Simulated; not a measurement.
# Charge state 0 of Cu_i (void) in AlN (F-43m)

Aim: the structure, spin and electronic states of Cu_i (void) in AlN (F-43m) with charge 0. The model is a cell of 54 host atoms with 1 Cu put in.

Method: plane-wave PAW DFT, r2SCAN; relaxation and single points of a defect supercell.

**1. The starting structure**

The cell holds 55 atoms: 27 Al, 27 N and 1 Cu. Its edges and angles: a = 9.269 Å, b = 9.269 Å, c = 9.269 Å, α = 60.0°, β = 60.0°, γ = 60.0°. It derives from AlN (space group F-43m). Nearest the centre at fractional (0.167, 0.833, 0.833): Cu55 at 0.00 Å, N18 at 1.89 Å, N36 at 1.89 Å, N14 at 1.89 Å, N6 at 1.89 Å, Al35 at 2.18 Å, Al31 at 2.18 Å, Al23 at 2.18 Å.

As a file:

```xyz
55
Lattice="0.0000 6.5542 6.5542 6.5542 0.0000 6.5542 6.5542 6.5542 0.0000" Properties=species:S:1:pos:R:3 pbc="T T T"
Al    0.0000    0.0000    0.0000
N     1.0924    1.0924    1.0924
Al    2.1847    2.1847    0.0000
N     3.2771    3.2771    1.0924
Al    4.3695    4.3695    0.0000
N     5.4618    5.4618    1.0924
Al    2.1847    0.0000    2.1847
N     3.2771    1.0924    3.2771
Al    4.3695    2.1847    2.1847
N     5.4618    3.2771    3.2771
Al    6.5542    4.3695    2.1847
N     7.6466    5.4618    3.2771
Al    4.3695    0.0000    4.3695
N     5.4618    1.0924    5.4618
Al    6.5542    2.1847    4.3695
N     7.6466    3.2771    5.4618
Al    8.7389    4.3695    4.3695
N     9.8313    5.4618    5.4618
Al    0.0000    2.1847    2.1847
N     1.0924    3.2771    3.2771
Al    2.1847    4.3695    2.1847
N     3.2771    5.4618    3.2771
Al    4.3695    6.5542    2.1847
N     5.4618    7.6466    3.2771
Al    2.1847    2.1847    4.3695
N     3.2771    3.2771    5.4618
Al    4.3695    4.3695    4.3695
N     5.4618    5.4618    5.4618
Al    6.5542    6.5542    4.3695
N     7.6466    7.6466    5.4618
Al    4.3695    2.1847    6.5542
N     5.4618    3.2771    7.6466
Al    6.5542    4.3695    6.5542
N     7.6466    5.4618    7.6466
Al    8.7389    6.5542    6.5542
N     9.8313    7.6466    7.6466
Al    0.0000    4.3695    4.3695
N     1.0924    5.4618    5.4618
Al    2.1847    6.5542    4.3695
N     3.2771    7.6466    5.4618
Al    4.3695    8.7389    4.3695
N     5.4618    9.8313    5.4618
Al    2.1847    4.3695    6.5542
N     3.2771    5.4618    7.6466
Al    4.3695    6.5542    6.5542
N     5.4618    7.6466    7.6466
Al    6.5542    8.7389    6.5542
N     7.6466    9.8313    7.6466
Al    4.3695    4.3695    8.7389
N     5.4618    5.4618    9.8313
Al    6.5542    6.5542    8.7389
N     7.6466    7.6466    9.8313
Al    8.7389    8.7389    8.7389
N     9.8313    9.8313    9.8313
Cu   10.9236    6.5542    6.5542
```

The host's dielectric constants go in as inputs: 4.64 for the electrons alone, 8.51 with the ions, computed on the host (DFPT, PBEsol, on the r2SCAN cell), and a cell off the functional's own equilibrium shifts the ionic part.

The cell's shortest repeat is 9.3 Å.

Spin is on, and the cell's moment is fixed at 1 μB.

**2. Geometry, r2SCAN**

Each atom starts 0.05 Å or so off its site in a random direction: a symmetric start keeps its symmetry, and would miss off-centre moves and Jahn–Teller distortions. Forces are taken at one point at (¼, ¼, ¼). The electron count is odd, so at least one spin is unpaired; this run locks the moment at 1 μB.

Contents of q0_M1.relax/input.yaml:

```yaml
crystal:
  lattice:
    - [0.0, 2.18472995, 2.18472995]
    - [2.18472995, 0.0, 2.18472995]
    - [2.18472995, 2.18472995, 0.0]
  atoms:
    - { symbol: Al, position: [0.0, 0.0, 0.0] }
    - { symbol: "N", position: [0.25, 0.25, 0.25] }
  supercell: [3, 3, 3]
  defects:
    - { interstitial: { symbol: Cu, position: [0.166667, 0.833333, 0.833333] } }
basis:
  ecutwfc: 500
  xc_grid: 2
hamiltonian:
  xc: r2scan
  pseudopotentials: { kind: paw, paw: { folder: soft_1 } }
kpoints:
  mp_grid: { grid: [1, 1, 1], shift: [0.25, 0.25, 0.25] }
magnetization:
  spin_polarized: true
  initial_magnetization: 1
  spin_locking: { lock_magnetization: hard }
scf:
  occupations: { method: fixed }
  max_iter: 80
output:
  forces: true
  charged_corrections: { epsilon: 4.64, static_epsilon: 8.51 }
relax:
  f_tol: 0.02
  max_steps: 80
  random_displacement: { amplitude: 0.05, seed: 8091 }
checkpoint:
  write: "../q0_M1.relax.run"
  compress: false
  write_wavefunctions: true
  write_every: 100000
```

Run with:

```bash
$ dft run input.yaml --threads 4 --pin off --max-ram 7536MiB --backend cpu --events-out ev --progress --plain --runs-dir out
```

Numbers of over 12 decimals in the logs are rounded to 6 here.

Output:

```text
[... repeated set-up lines and file paths are left out, and long positions are rounded to six places ...]
Warning: This run holds its total moment fixed (magnetization.spin_locking.lock_magnetization: hard) and mixes its density by anderson or broyden (scf.mixing.algorithm, typed or taken by auto). [...]
Engine: dft, aarch64-unknown-linux-gnu
Pseudopotentials: kind: paw
Pseudopotential: Al, paw, valence charge 3, recommended cutoff 500 eV (meta_gga), soft_1/Al.paw
Pseudopotential: N, paw, valence charge 5, recommended cutoff 500 eV (meta_gga), soft_1/N.paw
Pseudopotential: Cu, paw, valence charge 19, recommended cutoff 500 eV (meta_gga), soft_1/Cu.paw
Functional definition: r2SCAN
  parameter k0 = 0.174
  parameter k1 = 0.065
  parameter a1 = 4.9479
  exchange = r2scan_x(k0 = k0, k1 = k1, a1 = a1)
  correlation = r2scan_c
Crystal: 55 atoms, lattice volume = 563.102 Å³
Basis set: ecut = 500 eV, 14331 PW (Γ), exchange–correlation on 144×144×144 points (8 copies of the dense FFT grid, shifted against one another)
Bands: 173, of which v1, the nominal top of the filled ones, is band 118 counted from 1 (117 counted from 0)
Symmetry: 1 space group operations
k-points: 1
Non-local potential: Al, projectors of the file, l = 0: 2, l = 1: 2, l = 2: 1
Non-local potential: N, projectors of the file, l = 0: 2, l = 1: 2, l = 2: 1
Non-local potential: Cu, projectors of the file, l = 0: 3, l = 1: 2, l = 2: 3, l = 3: 1
PAW form: soft (Blöchl's): semilocal exchange-correlation on the pseudo side does not see the compensation charge
PAW frozen core: Al, regenerated for the run's functional (the file was generated under x = pbe(κ = 0.804, μ = 0.219515), c = pbe(β = 0.066725))
PAW frozen core: N, regenerated for the run's functional (the file was generated under x = pbe(κ = 0.804, μ = 0.219515), c = pbe(β = 0.066725))
PAW frozen core: Cu, regenerated for the run's functional (the file was generated under x = pbe(κ = 0.804, μ = 0.219515), c = pbe(β = 0.066725))
PAW one-centre angular grid: Al, 302 points (default); XC on 160 Gauss nodes
PAW one-centre angular grid: N, 302 points (default); XC on 160 Gauss nodes
PAW one-centre angular grid: Cu, 590 points (default); XC on 160 Gauss nodes
Initial density: superposition of atomic densities (chi_scale 0.1, normalization cell, long waves kept (reshape's long-wave potential 0.35 eV rms))
Starting moments: Σ|m| = 1 μB on 55 of 55 sites
Initial wavefunctions: pseudopotential atomic-orbital guess
Functional: x = r2scan, c = r2scan; τ floored in thin density (d = 2e-4 eV/Å³)
SCF iter   1: F=—  HF=-31716.298172 eV  |F-HF|=—  |Δ(HF+E_count)|=         —  Δρ=6.97e-2 (↑6.97e-2 ↓6.95e-2)  dr2=1.34e2  dr2_τ=3.67e0  dr2_m=5.17e-2  M=1.000 μB ∫|m|=1.005 μB  β_m=1.20  ethr=3.10e-3  ⟨swp⟩=5.0  Hψ=1120  notcnv=0  defer=104
preconditioner: auto → Resta (q_TF=auto, 2.359 Å⁻¹)  ε∞=3.3  [insulator: Δε(μ)=0.895 eV  Ē_g=15.391 eV  n_scr=136 (ndim 8)  ℏωp=23.6 eV  f_vac=0.000  ε∞_Penn≈3.3]
spin=Collinear: Resta preconditioning applied to the charge; magnetization (m = ρ↑ − ρ↓) channel mixes plain (no charge-response kernel on spin).
SCF iter   2: F=—  HF=-31690.429194 eV  |F-HF|=—  |Δ(HF+E_count)|=    2.59e1  Δρ=3.54e-2 (↑3.52e-2 ↓3.54e-2)  dr2=3.66e1  dr2_τ=2.72e-1  dr2_m=6.40e-3  M=1.000 μB ∫|m|=1.114 μB  β_m=1.20  ethr=3.10e-3  ⟨swp⟩=3.0  Hψ=616  notcnv=0  defer=104  κ⁻¹=1.0e0(r=1)
SCF iter   3: F=—  HF=-31685.978746 eV  |F-HF|=—  |Δ(HF+E_count)|=    4.45e0  Δρ=1.79e-2 (↑1.79e-2 ↓1.78e-2)  dr2=4.84e0  dr2_τ=5.10e-2  dr2_m=9.43e-3  M=1.000 μB ∫|m|=1.144 μB  β_m=1.20  ethr=3.10e-3  ⟨swp⟩=3.0  Hψ=558  notcnv=0  defer=101  κ⁻¹=6.8e-2(r=2)
SCF iter   4: F=—  HF=-31686.545593 eV  |F-HF|=—  |Δ(HF+E_count)|=   5.67e-1  Δρ=1.23e-2 (↑1.23e-2 ↓1.21e-2)  dr2=1.65e0  dr2_τ=2.38e-2  dr2_m=1.98e-3  M=1.000 μB ∫|m|=1.121 μB  β_m=1.20  ethr=2.06e-3  ⟨swp⟩=3.0  Hψ=479  notcnv=0  defer=105  κ⁻¹=7.0e-3(r=3)
SCF iter   5: F=—  HF=-31686.773051 eV  |F-HF|=—  |Δ(HF+E_count)|=   2.27e-1  Δρ=2.67e-3 (↑2.24e-3 ↓2.67e-3)  dr2=1.24e-1  dr2_τ=1.13e-3  dr2_m=1.99e-3  M=1.000 μB ∫|m|=1.133 μB  β_m=1.20  ethr=7.03e-4  ⟨swp⟩=2.0  Hψ=447  notcnv=0  defer=104  κ⁻¹=6.6e-4(r=4)
SCF iter   6: F=—  HF=-31686.780062 eV  |F-HF|=—  |Δ(HF+E_count)|=   7.01e-3  Δρ=1.61e-3 (↑1.61e-3 ↓1.23e-3)  dr2=4.44e-2  dr2_τ=2.74e-4  dr2_m=6.29e-4  M=1.000 μB ∫|m|=1.123 μB  β_m=1.20  ethr=5.28e-5  ⟨swp⟩=2.5  Hψ=395  notcnv=0  defer=107  κ⁻¹=3.8e-4(r=5)
SCF iter   7: F=—  HF=-31686.779496 eV  |F-HF|=—  |Δ(HF+E_count)|=   5.66e-4  Δρ=5.64e-4 (↑5.64e-4 ↓5.41e-4)  dr2=4.43e-3  dr2_τ=5.43e-5  dr2_m=4.56e-4  M=1.000 μB ∫|m|=1.120 μB  β_m=1.20  ethr=1.89e-5  ⟨swp⟩=3.0  Hψ=457  notcnv=0  defer=107  κ⁻¹=6.8e-5(r=6)
SCF iter   8: F=—  HF=-31686.782709 eV  |F-HF|=—  |Δ(HF+E_count)|=   3.21e-3  Δρ=4.35e-4 (↑4.35e-4 ↓3.72e-4)  dr2=2.68e-3  dr2_τ=3.09e-5  dr2_m=6.72e-5  M=1.000 μB ∫|m|=1.118 μB  β_m=1.20  ethr=1.88e-6  ⟨swp⟩=2.0  Hψ=577  notcnv=0  defer=107  κ⁻¹=1.2e-5(r=7)
SCF iter   9: F=—  HF=-31686.783318 eV  |F-HF|=—  |Δ(HF+E_count)|=   6.09e-4  Δρ=3.10e-4 (↑3.10e-4 ↓2.87e-4)  dr2=1.43e-3  dr2_τ=1.60e-5  dr2_m=7.11e-6  M=1.000 μB ∫|m|=1.116 μB  β_m=1.20  ethr=1.14e-6  ⟨swp⟩=2.5  Hψ=453  notcnv=0  defer=107  κ⁻¹=3.8e-6(r=8)
SCF iter  10: F=—  HF=-31686.783725 eV  |F-HF|=—  |Δ(HF+E_count)|=   4.07e-4  Δρ=1.29e-4 (↑1.29e-4 ↓1.28e-4)  dr2=2.54e-4  dr2_τ=2.95e-6  dr2_m=7.57e-6  M=1.000 μB ∫|m|=1.114 μB  β_m=1.20  ethr=6.08e-7  ⟨swp⟩=2.0  Hψ=483  notcnv=0  defer=107  κ⁻¹=1.1e-6(r=8)
SCF iter  11: F=—  HF=-31686.783904 eV  |F-HF|=—  |Δ(HF+E_count)|=   1.79e-4  Δρ=1.19e-4 (↑1.19e-4 ↓1.04e-4)  dr2=1.74e-4  dr2_τ=5.27e-7  dr2_m=7.98e-7  M=1.000 μB ∫|m|=1.114 μB  β_m=1.20  ethr=1.08e-7  ⟨swp⟩=2.0  Hψ=479  notcnv=0  defer=107  κ⁻¹=6.6e-6(r=8)
SCF iter  12: F=—  HF=-31686.783890 eV  |F-HF|=—  |Δ(HF+E_count)|=   1.41e-5  Δρ=8.14e-5 (↑8.14e-5 ↓6.97e-5)  dr2=8.11e-5  dr2_τ=2.28e-7  dr2_m=4.73e-7  M=1.000 μB ∫|m|=1.115 μB  β_m=1.20  ethr=7.40e-8  ⟨swp⟩=2.0  Hψ=250  notcnv=0  defer=107  κ⁻¹=3.1e-6(r=8)
SCF iter  13: F=—  HF=-31686.783886 eV  |F-HF|=—  |Δ(HF+E_count)|=   4.06e-6  Δρ=2.82e-5 (↑2.81e-5 ↓2.82e-5)  dr2=1.18e-5  dr2_τ=7.16e-8  dr2_m=3.25e-8  M=1.000 μB ∫|m|=1.114 μB  β_m=1.20  ethr=3.45e-8  ⟨swp⟩=2.0  Hψ=345  notcnv=0  defer=107  κ⁻¹=8.6e-6(r=8)
SCF iter  14: F=-31686.783882 eV  HF=-31686.783881 eV  |F-HF|=1.00e-6  |Δ(HF+E_count)|=   4.71e-6  Δρ=7.43e-6 (↑6.82e-6 ↓7.43e-6)  dr2=5.32e-7  dr2_τ=9.90e-9  dr2_m=1.32e-8  M=1.000 μB ∫|m|=1.114 μB  ethr=4.26e-9  ⟨swp⟩=3.0  Hψ=824  notcnv=0
SCF 1 converged in 14 iterations: F = -31686.783882 eV  dr2 = 5.32e-7
[...]
relax step   3: F+E_penalty+E_count = -31689.49264630 eV  Δ(F+E_penalty+E_count) = -8.125e-1 eV  max|allowed force component| = 4.080e-1 eV/Å  Δτ_max = 0.0906 Å  (8 SCF iters, dr2 threshold 1.00e-4 eV, accepted)
relax step   4: F+E_penalty+E_count = -31689.27487782 eV  Δ(F+E_penalty+E_count) = +2.178e-1 eV  max|allowed force component| = 9.364e-1 eV/Å  Δτ_max = 0.0962 Å  (9 SCF iters, dr2 threshold 1.04e-5 eV, rejected (line search))
relax step   5: F+E_penalty+E_count = -31689.50415610 eV  Δ(F+E_penalty+E_count) = -1.151e-2 eV  max|allowed force component| = 2.356e-1 eV/Å  Δτ_max = 0.0481 Å  (11 SCF iters, accepted)
relax step   6: F+E_penalty+E_count = -31689.52606888 eV  Δ(F+E_penalty+E_count) = -2.191e-2 eV  max|allowed force component| = 5.929e-2 eV/Å  Δτ_max = 0.0227 Å  (9 SCF iters, dr2 threshold 3.47e-6 eV, accepted)
relax step   7: F+E_penalty+E_count = -31689.52686900 eV  Δ(F+E_penalty+E_count) = -8.001e-4 eV  max|allowed force component| = 2.780e-2 eV/Å  Δτ_max = 0.0028 Å  (7 SCF iters, accepted)
relax step   8: F+E_penalty+E_count = -31689.52704054 eV  Δ(F+E_penalty+E_count) = -1.715e-4 eV  max|allowed force component| = 2.146e-2 eV/Å  Δτ_max = 0.0027 Å  (7 SCF iters, accepted)
SCF iter   1: F=—  HF=-31689.527292 eV  |F-HF|=—  |Δ(HF+E_count)|=         —  Δρ=3.01e-5 (↑3.01e-5 ↓2.77e-5)  dr2=2.19e-5  dr2_τ=2.37e-5  dr2_m=1.42e-7  M=1.000 μB ∫|m|=1.118 μB  β_m=1.20  ethr=6.16e-8  ⟨swp⟩=4.5  Hψ=690  notcnv=0  defer=106
SCF iter   2: F=—  HF=-31689.527072 eV  |F-HF|=—  |Δ(HF+E_count)|=   2.20e-4  Δρ=1.94e-5 (↑1.92e-5 ↓1.94e-5)  dr2=7.68e-6  dr2_τ=2.27e-8  dr2_m=9.90e-9  M=1.000 μB ∫|m|=1.118 μB  β_m=1.20  ethr=9.31e-9  ⟨swp⟩=2.0  Hψ=597  notcnv=0  defer=103  κ⁻¹=1.0e0(r=1)
SCF iter   3: F=—  HF=-31689.527071 eV  |F-HF|=—  |Δ(HF+E_count)|=   6.06e-7  Δρ=1.15e-5 (↑1.15e-5 ↓1.14e-5)  dr2=2.61e-6  dr2_τ=1.37e-8  dr2_m=3.69e-9  M=1.000 μB ∫|m|=1.118 μB  β_m=1.20  ethr=3.27e-9  ⟨swp⟩=2.0  Hψ=474  notcnv=0  defer=103  κ⁻¹=5.1e-2(r=2)
SCF iter   4: F=—  HF=-31689.527071 eV  |F-HF|=—  |Δ(HF+E_count)|=   2.02e-7  Δρ=3.75e-6 (↑3.75e-6 ↓3.52e-6)  dr2=2.39e-7  dr2_τ=1.86e-9  dr2_m=1.24e-9  M=1.000 μB ∫|m|=1.118 μB  β_m=1.20  ethr=1.11e-9  ⟨swp⟩=2.0  Hψ=476  notcnv=0  defer=103  κ⁻¹=5.3e-3(r=3)
SCF iter   5: F=-31689.527071 eV  HF=-31689.527071 eV  |F-HF|=5.92e-9  |Δ(HF+E_count)|=   3.70e-8  Δρ=2.14e-6 (↑2.14e-6 ↓2.14e-6)  dr2=8.22e-8  dr2_τ=5.86e-10  dr2_m=1.85e-10  M=1.000 μB ∫|m|=1.118 μB  ethr=4.26e-11  ⟨swp⟩=3.0  Hψ=824  notcnv=0
SCF 9 converged in 5 iterations: F = -31689.527071 eV  dr2 = 8.22e-8
relax step   9: F+E_penalty+E_count = -31689.52707112 eV  Δ(F+E_penalty+E_count) = -3.058e-5 eV  max|allowed force component| = 1.324e-2 eV/Å  Δτ_max = 0.0011 Å  (5 SCF iters, accepted)
NSCF: frozen V_eff on 1 k-points
the band table was solved once a step of the walk had ended and its energy, with any forces and stress, was formed, with the checks that follow a solve (2018 applications of the Hamiltonian). They found nothing against the state; [...]
iter 1 solved again at ethr=3.50e-11 eV; its pass at ethr=3.10e-3 eV (dr2=8.22e-8 eV) is discarded
SCF iter   1: F=—  HF=-31689.527071 eV  |F-HF|=—  |Δ(HF+E_count)|=         —  Δρ=2.14e-6 (↑2.14e-6 ↓2.14e-6)  dr2=8.21e-8  dr2_τ=5.86e-10  dr2_m=1.85e-10  M=1.000 μB ∫|m|=1.118 μB  β_m=1.20  ethr=3.50e-11  ⟨swp⟩=1.0  Hψ=960  notcnv=0
SCF iter   2: F=-31689.527071 eV  HF=-31689.527071 eV  |F-HF|=8.29e-9  |Δ(HF+E_count)|=   1.04e-8  Δρ=1.62e-6 (↑1.62e-6 ↓1.62e-6)  dr2=4.54e-8  dr2_τ=2.89e-10  dr2_m=1.05e-11  M=1.000 μB ∫|m|=1.118 μB  ethr=3.50e-11  ⟨swp⟩=3.0  Hψ=709  notcnv=0
SCF 10 converged in 2 iterations: F = -31689.527071 eV  dr2 = 4.54e-8
NSCF: frozen V_eff on 1 k-points
the band table was solved once a step of the walk had ended and its energy, with any forces and stress, was formed, with the checks that follow a solve (1345 applications of the Hamiltonian). They found nothing against the state; [...]
SCF converged after 2 iterations
Stability not checked: this state was not tested for a lower state beside it, because the mixer in use, unlike msr1, does not test its closes by its own steps (another_mixer; see scf.mixing.algorithm and scf.lower_state_search)
Magnetization: 1.0000 μB (118.0000 up, 117.0000 down)
Absolute magnetization: 1.1224 μB (∫|ρ↑−ρ↓|, with the PAW one-centre terms)
Spin contamination: 0.0043 ħ² per cell (⟨S²⟩ above its minimum at these occupations)
Per-site moments (μB) at R_I (Å): [(0.00172204, 0.759655), (0.00179312, 0.761643), (0.00180103, 0.770604), [... 52 left out ...]
Free energy (F): -31689.527071 eV
Harris-Foulkes:  -31689.527071 eV  (|F-HF|=8.29e-9)
Internal energy: -31689.527071 eV  (E = F + TS)
E sigma→0 (E₀):  -31689.527071 eV
Fermi energy:    11.521637 (↑ 11.521637, ↓ 7.686544) eV
--- Per-component energies (eV) ---
  E_band       = -149.823390
  E_kinetic    = 4547.819728
  E_local      = -13544.763703  (includes V_loc(G=0)·N_el)
  E_nonlocal   = 2083.472203
  E_hartree    = 5664.991505
  E_xc         = -2668.496389
  E_vxc        = -3282.907409  (∫ρ·V_xc dr)
  E_paw        = -18172.265438  (= ΣΔE_a)
  E_vpaw       = -1459.759479  (= ΣTr[D̂ρ^β])
  E_aug_tail   = 0.000250  (compensation charges beyond the density's cutoff)
  E_vtau       = 176.335136  (kinetic-family band-sum trace: ∫τ·v_τ [+ j·A + Jᵃ·Aᵃ] dr)
  E_ewald      = -9597.562952
  E_core_change = -2.722275  (= ΣΔE_core)
  E_smearing   = -0.000000  (= −TS)
  E_closure    = 0.000000  (closes the sum)
  Σ components = -31689.527071   (vs F -31689.527071, Δ=0.00e0)
--- Forces (eV/Å), atoms counted from 1 ---
  atom   1  Al    -0.00066171     0.00293355     0.00358100
  atom   2  N      0.00140046    -0.00041971    -0.00025448
  [... 2 atoms left out ...]
  atom   5  Al    -0.00266277     0.00026309     0.00320943
  atom   6  N      0.00206391    -0.00124387     0.00153560
  [... 6 atoms left out ...]
  atom  13  Al    -0.00072315     0.00045257    -0.00154731
  atom  14  N     -0.00227559     0.00228182     0.00286546
  [... 3 atoms left out ...]
  atom  18  N     -0.00074384     0.00059958     0.00084682
  [... 4 atoms left out ...]
  atom  23  Al    -0.00049016     0.00135710    -0.00373571
  [... 7 atoms left out ...]
  atom  31  Al     0.00166826    -0.00194504     0.00268610
  [... 3 atoms left out ...]
  atom  35  Al     0.00118944    -0.00028125     0.00263366
  atom  36  N     -0.00411240     0.00186536     0.00240184
  [... 18 atoms left out ...]
  atom  55  Cu     0.00720342    -0.00372604    -0.01356128
  max |Σ_I F_I| component: 1.23e-2 eV/Å
--- Band table (eV) ---
  k-point 0 ↑: bands = ["-108.0166", "-63.8976", "-63.8889", "-63.8635", [... 165 left out ...] "18.8914", "18.9833", "19.0099", "19.2510"]
  k-point 0 ↓: bands = ["-107.9725", "-63.8777", "-63.8661", "-63.7765", [... 165 left out ...] "18.9477", "19.0513", "19.0569", "19.3192"]
--- Relaxed structure (9 steps of the walk, 8 accepted, 0 SCFs on fresh bases) ---
  F+E_penalty+E_count = -31689.52707112 eV   max|allowed force component| = 1.324e-2 eV/Å
  atoms:
    - { symbol: Al, position: [-0.010208, 0.011914, 0.008015] }
    - { symbol: N, position: [0.084149, 0.084815, 0.084320] }
    [... 2 atoms left out ...]
    - { symbol: Al, position: [-0.001938, 0.006437, 0.654316] }
    - { symbol: N, position: [0.076084, 0.095072, 0.752411] }
    [... 6 atoms left out ...]
    - { symbol: Al, position: [-0.010539, 0.656492, 0.007792] }
    - { symbol: N, position: [0.081060, 0.748127, 0.090495] }
    [... 3 atoms left out ...]
    - { symbol: N, position: [0.075829, 0.742850, 0.751952] }
    [... 4 atoms left out ...]
    - { symbol: Al, position: [0.339789, 0.006800, 0.654255] }
    [... 7 atoms left out ...]
    - { symbol: Al, position: [0.344950, 0.656786, 0.008043] }
    [... 3 atoms left out ...]
    - { symbol: Al, position: [0.339471, 0.665048, 0.654261] }
    - { symbol: N, position: [0.428142, 0.743071, 0.752414] }
    [... 18 atoms left out ...]
    - { symbol: Cu, position: [0.165916, 0.832683, 0.834370] }
```

It took 3.3 min on 4 threads of Arm Neoverse V1, shared host; peak memory 1.9 GiB.

The steps of the relaxation:

| step | energy less that of the first step (eV) | largest force component (eV/Å) |
| --- | --- | --- |
| 1 | 0.0000 | 4.8354 |
| 2 | -1.8963 | 2.4476 |
| 3 | -2.7088 | 0.4080 |
| 4 | -2.4910 | 0.9364 |
| 5 | -2.7203 | 0.2356 |
| 6 | -2.7422 | 0.0593 |
| 7 | -2.7430 | 0.0278 |
| 8 | -2.7432 | 0.0215 |
| 9 | -2.7432 | 0.0132 |

Relaxation step 4 was tried and not accepted.

The atoms that moved most (Å, from the sites as typed, ahead of the random displacement, the mean shift of all atoms taken out):

| atom | dx | dy | dz | length |
| --- | --- | --- | --- | --- |
| Al13 | -0.012 | -0.013 | -0.136 | 0.137 |
| Al31 | -0.009 | 0.134 | 0.011 | 0.135 |
| Al1 | 0.134 | -0.009 | 0.011 | 0.135 |
| N18 | -0.031 | -0.031 | -0.096 | 0.106 |
| N36 | -0.026 | 0.096 | 0.030 | 0.104 |
| N6 | 0.096 | -0.026 | 0.029 | 0.104 |
| Al35 | -0.089 | -0.036 | 0.030 | 0.100 |
| Al5 | -0.036 | -0.088 | 0.029 | 0.100 |

The largest force component ends at 0.0132 eV/Å, within the tolerance of 0.02 eV/Å. The energy fell by 2.74 eV, counted from the randomly displaced start.

Neighbours of Cu55 at the end:

| atom | distance (Å) |
| --- | --- |
| N14 | 1.938 |
| N36 | 1.985 |
| N18 | 1.986 |
| N6 | 1.986 |
| Al35 | 2.280 |
| Al5 | 2.281 |
| Al23 | 2.282 |
| Al13 | 2.311 |
| Al31 | 2.312 |
| Al1 | 2.313 |

(Continued in part 2 of 2.)

[Logs are printed without paths, hosts, clocks, repeated set-up lines and the standing remarks that a program may print on its own settings, such as how far it seeks lower states.]

[Hosts, paths, dates, database ids (printed as entryN), source tags and the programs' standing remarks are cut or masked in the printed files.]

[A defect's name tells the site on which it was built; relaxed atoms can leave that site.]

[For some hosts the program warned that the k-mesh of the response run may be too coarse for force constants and the static dielectric constant; such warnings are not shown here.]
